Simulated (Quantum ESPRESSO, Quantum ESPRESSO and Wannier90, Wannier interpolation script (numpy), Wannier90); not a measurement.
## Rh: intrinsic spin Hall effect

How well does Rh turn a charge current into a spin current?

Calculated with Quantum ESPRESSO and Wannier90; PBE, plane waves, spinors with spin–orbit coupling; Wannier interpolation.

This is a report of a sequence of runs, with most program output left out.

The database entry behind the starting cell differs from later determinations by our own check (an axis about 0.2 % short against later determinations), so it need not match the best structure at ambient conditions.

## (1) Set-up

Symmetry: Fm-3m, No. 225, cubic system. Conventional cell: a = 3.796 Å, b = 3.796 Å, c = 3.796 Å, α = 90.00°, β = 90.00°, γ = 90.00°. Rh has 12 Rh at 2.68 Å nearest.

The cell is taken from the Crystallography Open Database. 

## (2) The state with spin–orbit coupling

A spin Hall current needs spin–orbit coupling here, so the states are spinors from the start. The run fixes the density and the energy scale for the windows of the Wannier step.

File scf.in:

```
&control
  calculation = 'scf', prefix = 'w', outdir = './tmp', pseudo_dir = './pseudo'
/
&system
  ibrav = 0, nat = 1, ntyp = 1
  ecutwfc = 75
  occupations = 'smearing', smearing = 'fd', degauss = 0.003675
  nbnd = 29
  noncolin = .true., lspinorb = .true.
/
&electrons
  conv_thr = 1e-09, mixing_beta = 0.4, mixing_mode = 'plain', electron_maxstep = 100
/
CELL_PARAMETERS angstrom
 0.00000000 1.89785000 1.89785000
 1.89785000 0.00000000 1.89785000
 1.89785000 1.89785000 0.00000000
ATOMIC_SPECIES
 Rh 1.0 Rh.upf
ATOMIC_POSITIONS crystal
 Rh 0.00000000 0.00000000 0.00000000
K_POINTS automatic
 9 9 9 0 0 0
```

The run is started by

```bash
> OMP_NUM_THREADS=1 mpirun -n 4 pw.x -nk 4 -in scf.in > scf.out
```

Elapsed: 14 s, on 4 MPI ranks of Arm Neoverse N1, shared host; 57 s of CPU time.

This step gave:

| Property | Result |
| --- | --- |
| Fermi energy | 22.79 eV |

The run, held to time reversal, converged; its Fermi energy lies at 22.79 eV on this program's zero.

## (3) States along a path

A path that lies mostly off the mesh serves as the test of the interpolation.

File bands.in:

```
&control
  calculation = 'bands', prefix = 'w', outdir = './tmp', pseudo_dir = './pseudo', verbosity = 'low'
/
&system
  ibrav = 0, nat = 1, ntyp = 1
  ecutwfc = 75
  occupations = 'smearing', smearing = 'fd', degauss = 0.003675
  nbnd = 29
  noncolin = .true., lspinorb = .true.
/
&electrons
  conv_thr = 1e-09, mixing_beta = 0.4, mixing_mode = 'plain', electron_maxstep = 100, diago_full_acc = .true.
/
CELL_PARAMETERS angstrom
 0.00000000 1.89785000 1.89785000
 1.89785000 0.00000000 1.89785000
 1.89785000 1.89785000 0.00000000
ATOMIC_SPECIES
 Rh 1.0 Rh.upf
ATOMIC_POSITIONS crystal
 Rh 0.00000000 0.00000000 0.00000000
K_POINTS crystal_b
6
 0.00000000 0.00000000 0.00000000 10
 0.50000000 0.00000000 0.50000000 10
 0.62500000 0.25000000 0.62500000 10
 0.37500000 0.37500000 0.75000000 10
 0.00000000 0.00000000 0.00000000 10
 0.50000000 0.50000000 0.50000000 10
```

The run is started by

```bash
> OMP_NUM_THREADS=1 mpirun -n 4 pw.x -nk 4 -in bands.in > bands.out
```

Wall time 14 s (4 MPI ranks).

## (4) States on the Wannier mesh

This interface needs every point of a uniform mesh, without symmetry, and many empty states for the outer window.

File nscf.in:

```
&control
  calculation = 'nscf', prefix = 'w', outdir = './tmp', pseudo_dir = './pseudo', verbosity = 'low'
/
&system
  ibrav = 0, nat = 1, ntyp = 1
  ecutwfc = 75
  occupations = 'smearing', smearing = 'fd', degauss = 0.003675
  nbnd = 46
  noncolin = .true., lspinorb = .true.
  nosym = .true., noinv = .true.
/
&electrons
  conv_thr = 1e-09, mixing_beta = 0.4, mixing_mode = 'plain', electron_maxstep = 100, diago_full_acc = .true.
/
CELL_PARAMETERS angstrom
 0.00000000 1.89785000 1.89785000
 1.89785000 0.00000000 1.89785000
 1.89785000 1.89785000 0.00000000
ATOMIC_SPECIES
 Rh 1.0 Rh.upf
ATOMIC_POSITIONS crystal
 Rh 0.00000000 0.00000000 0.00000000
K_POINTS crystal
216
 0.0000000000 0.0000000000 0.0000000000 0.00462963
 0.0000000000 0.0000000000 0.1666666667 0.00462963
 0.0000000000 0.0000000000 0.3333333333 0.00462963
 ... (the rest of the uniform mesh)
```

The run is started by

```bash
> OMP_NUM_THREADS=1 mpirun -n 4 pw.x -nk 4 -in nscf.in > nscf.out
```

It took 1.8 min on 4 MPI ranks; 7.2 min of CPU time.

## (5) The interface to Wannier90

Overlaps between neighbouring points give spreads and the position operator; the spin matrices serve the spin current.

File pw2wan.in:

```
&inputpp
  outdir = './tmp', prefix = 'w', seedname = 'w'
  write_mmn = .true., write_amn = .true., write_spn = .true., spn_formatted = .true.
/
```

The run is started by

```bash
> OMP_NUM_THREADS=1 mpirun -n 4 pw2wannier90.x -in pw2wan.in > pw2wannier90.out
```

Wall time 31 s (4 MPI ranks); 2.1 min of CPU time.

## (6) Subspace and localisation

Wannier90 first disentangles the subspace, then fixes the gauge.

File w.win:

```
num_wann = 18
num_bands = 38
exclude_bands = 1-8
dis_win_max = 65.16
dis_froz_max = 25.79
dis_num_iter = 200
dis_conv_tol = 1e-7
dis_mix_ratio = 0.8
num_iter = 200
conv_tol = 1e-6
conv_window = 4
num_print_cycles = 50
guiding_centres = true
spinors = true
spn_formatted = true
write_u_matrices = true
begin projections
f=0.000000,0.000000,0.000000:s;p;d
end projections
begin unit_cell_cart
ang
 0.00000000 1.89785000 1.89785000
 1.89785000 0.00000000 1.89785000
 1.89785000 1.89785000 0.00000000
end unit_cell_cart
begin atoms_frac
Rh 0.00000000 0.00000000 0.00000000
end atoms_frac
mp_grid = 6 6 6
begin kpoints
 0.0000000000 0.0000000000 0.0000000000
 0.0000000000 0.0000000000 0.1666666667
 0.0000000000 0.0000000000 0.3333333333
 ... (the rest of the uniform mesh)
end kpoints
```

The run is started by

```bash
> OMP_NUM_THREADS=1 mpirun -n 4 wannier90.x w > wannier90.out
```

Read from the output:

```yaml
gauge_invariant_spread: 14.16 Å²
diagonal_spread: 8.31e-4 Å²
off_diagonal_spread: 8.919 Å²
total_spread: 23.08 Å²
```

## (7) Check of the interpolation

Before any sum the model is held against the path.

File w.win:

```
(the same file with)
geninterp = true
```

The run is started by

```bash
> OMP_NUM_THREADS=1 postw90.x w > geninterp.out
```

Wannier model against the run's bands. The electronic bands at the labelled points (eV, zero at the Fermi level; # counts the bands kept):

| point | #5 | #6 | #7 | #8 | #9 | #10 | #11 | #12 |
| --- | --- | --- | --- | --- | --- | --- | --- | --- |
| Γ | -3.15 | -3.15 | -2.90 | -2.90 | -0.94 | -0.94 | -0.94 | -0.94 |
| halfway | -2.03 | -2.03 | -1.46 | -1.46 | -1.36 | -1.36 | -0.20 | -0.20 |
| X | 0.56 | 0.56 | 0.94 | 0.94 | 1.20 | 1.20 | 3.76 | 3.76 |
| halfway | -0.35 | -0.35 | 0.20 | 0.20 | 0.91 | 0.91 | 5.58 | 5.58 |
| U | -2.01 | -2.01 | -0.65 | -0.65 | 0.44 | 0.44 | 8.55 | 8.55 |
| halfway | -3.50 | -3.50 | -1.22 | -1.22 | 0.65 | 0.65 | 8.75 | 8.75 |
| K | -2.01 | -2.01 | -0.65 | -0.65 | 0.44 | 0.44 | 8.55 | 8.55 |
| halfway | -2.92 | -2.92 | -1.92 | -1.92 | -1.77 | -1.77 | 0.91 | 0.91 |
| Γ | -3.15 | -3.15 | -2.90 | -2.90 | -0.94 | -0.94 | -0.94 | -0.94 |
| halfway | -2.88 | -2.88 | -2.55 | -2.55 | -0.86 | -0.86 | -0.68 | -0.68 |
| L | -3.00 | -3.00 | 0.55 | 0.55 | 0.72 | 0.72 | 0.76 | 0.76 |

The same for DFT:

```csv
point,#5,#6,#7,#8,#9,#10,#11,#12
Γ,-3.15,-3.15,-2.90,-2.90,-0.94,-0.94,-0.94,-0.94
X,0.56,0.56,0.94,0.94,1.20,1.20,3.31,3.31
U,-2.04,-2.04,-0.65,-0.65,0.45,0.45,7.94,7.94
K,-2.04,-2.04,-0.65,-0.65,0.45,0.45,7.94,7.94
Γ,-3.15,-3.15,-2.90,-2.90,-0.94,-0.94,-0.94,-0.94
L,-3.00,-3.00,0.55,0.55,0.72,0.72,0.76,0.76
```

Read from the output:

| Property | Result |
| --- | --- |
| miss along the path near the Fermi energy, r.m.s. | 0.0163 eV |
| miss along the path near the Fermi energy, largest | 0.1052 eV |

## (8) Interpolation on dense meshes

Now the model is summed over the zone. Several meshes show the convergence; the finer ones use the symmetry of the state to skip equivalent points.

A script takes Wannier90's subspace and gauge as they are, with no iterations of its own, and reads the exact spin matrices. Pairs of states closer than 0.02 eV are damped in the spin and orbital sums (the key broadening serves the optics alone). Meshes are rounded to multiples of the Wannier mesh, and the results are averaged over the point group, which imposes its zeros and equalities. 

File berry.in:

```
seed = w
model = wannier90
reduce_mesh = true
fermi_energy = 22.79232
temperature = 300
threads = 4
electrons = 9
meshes = 42 42 42  96 96 96  144 144 144
outer_window = 14.64 65.16
frozen_window = 14.64 25.79
broadening = 0.2
```

The run is started by

```bash
> python berry.py berry.in
```

Elapsed: 63 s, on 4 threads; peak memory 0.26 GiB; 4 min of CPU time.

Counting electrons on the dense mesh moves the Fermi energy by +58 meV from the typed one; the mesh and smearing of the self-consistent run and the miss of the model all enter. All sums of the script use the moved value.

The model follows the run's bands within 1.5 eV of the Fermi energy to 16 meV r.m.s. and 105 meV at worst, inside the 50 and 400 meV that were set as limits.

On the meshes from coarse to fine the spin Hall component z:xy at 300 K reads 1007, 1015 and 1016 (hbar/e) S/cm. The last step changes it by under 1 %, so at the Fermi energy the sum has settled for this model.

T = 300 K, mesh [144, 144, 144]. The spin Hall conductivity, z:xy = x:yz = y:zx by shift of the Fermi energy, zero at the neutral filling:

shift of the Fermi energy (eV), spin Hall conductivity, z:xy = x:yz = y:zx ((hbar/e) S/cm) and a bar from the least value:
```
    -1.50       -179 ##
    -1.40       -144 ##
    -1.30       -130 ###
    -1.20       -173 ##
    -1.10       -288 
    -1.00       -206 #
    -0.90        -65 ####
    -0.80         19 #####
    -0.65        134 #######
    -0.55        213 ########
    -0.45        296 ##########
    -0.35        372 ###########
    -0.25        493 #############
    -0.15        658 ################
    -0.05        880 ####################
     0.00       1016 ######################
     0.05       1157 #########################
     0.15       1408 #############################
     0.25       1480 ##############################
     0.35       1401 #############################
     0.45       1374 ############################
     0.55       1311 ###########################
     0.65       1074 #######################
     0.80        802 ##################
     0.90        632 ################
     1.00        467 #############
     1.10        346 ###########
     1.20        296 ##########
     1.30        264 #########
     1.40        239 #########
     1.50        218 #########
```

## (9) Spin Hall conductivity by postw90

postw90 gives one component by its own formula, as a check of size and sign.

File w.win:

```
(the same file with)
berry = true
berry_task = shc
shc_method = qiao
berry_kmesh = 30 30 30
shc_alpha = 1
shc_beta = 2
shc_gamma = 3
kubo_adpt_smr = false
kubo_smr_fixed_en_width = 0.05
fermi_energy_min = 21.7923
fermi_energy_max = 23.7923
fermi_energy_step = 0.1
```

The run is started by

```bash
> OMP_NUM_THREADS=1 mpirun -n 4 postw90.x w > shc.out
```

T = 0 K, mesh [30, 30, 30]. The spin Hall conductivity, z:xy by shift of the Fermi energy, zero at the Fermi energy typed for the model:

```
shift of the Fermi energy (eV)  spin Hall conductivity, z:xy ((hbar/e) S/cm)
                        -1.000                                          -270
                        -0.900                                         -90.8
                        -0.800                                          -303
                        -0.700                                          29.7
                        -0.600                                          84.2
                        -0.500                                           234
                        -0.400                                           262
                        -0.300                                           436
                        -0.200                                           412
                        -0.100                                           778
                         0.000                                          1003
                         0.100                                          1349
                         0.200                                           935
                         0.300                                          1223
                         0.400                                          1484
                         0.500                                          2478
                         0.600                                          1914
                         0.700                                          1119
                         0.800                                           675
                         0.900                                           611
                         1.000                                           473
```

The scan is centred on the Fermi energy typed for the model. At zero temperature and on this coarse mesh it is a rough check: at zero shift it gives 1003, and the dense sum at 300 K gave 1016 for this component, at a Fermi energy moved by +58 meV. The two also damp close pairs of states differently (0.05 and 0.02 eV), which matters where spin–orbit splittings are that small.

## (10) Size in conductance quanta

The volume an atom is 13.67 Å³, and its cube root, d = 2.39 Å, serves as a length scale. One conductance quantum over that length gives (e²/h)/d = 3.874×10⁻⁵ S / 2.39×10⁻⁸ cm = 1621 S/cm. The computed 1016 (ħ/e) × S/cm is 0.63 of that. For a sample with a resistivity of 50 μΩ cm (σ = 2×10⁴ S/cm, a value assumed for the example) the spin Hall angle, θ = (2e/ħ) σ_s/σ, would be 2 × 1016/20000 = 10 %; authors who leave out the factor 2 quote half of that.

## (11) Results

```
spin Hall conductivity z:xy (spin:current,field) at 300 K : 1016 (hbar/e) S/cm
Wannier functions                                         : 18, miss along the path 16 meV r.m.s. near the Fermi energy
```

In words: The spin Hall conductivity z:xy is 1016 (hbar/e) S/cm, a sizeable value. Within ±1.0 eV this spin Hall component is largest in size, about 1480, with the Fermi energy shifted by 0.25 eV, and it changes sign in that range; away from zero shift the mesh wasn't checked. Along the transition series the intrinsic spin Hall conductivity tends to be negative up to about seven s and d electrons an atom and positive beyond, following the sign of L·S. This crystal has 9, and its sign follows the trend. Only the intrinsic part is computed; wherever there are carriers, scattering adds side-jump and skew parts of either sign.

[Logs and program files are shortened in this print: banners, set-up blocks, solver, clock and traceback lines can be left out without a mark of their own.]

[Logs are printed without paths, hosts, clocks, repeated set-up lines and the standing remarks that a program may print on its own settings, such as how far it seeks lower states.]

[Hosts, paths, dates, database ids (printed as entryN), source tags and the programs' standing remarks are cut or masked in the printed files.]

[Where a cell is said to come from a database of computed structures, the database is the Materials Project.]

[Lattice constants of own cells that a recipe calls measured were typed without a cited source.]

[This study's Quantum ESPRESSO runs used version 7.5.]
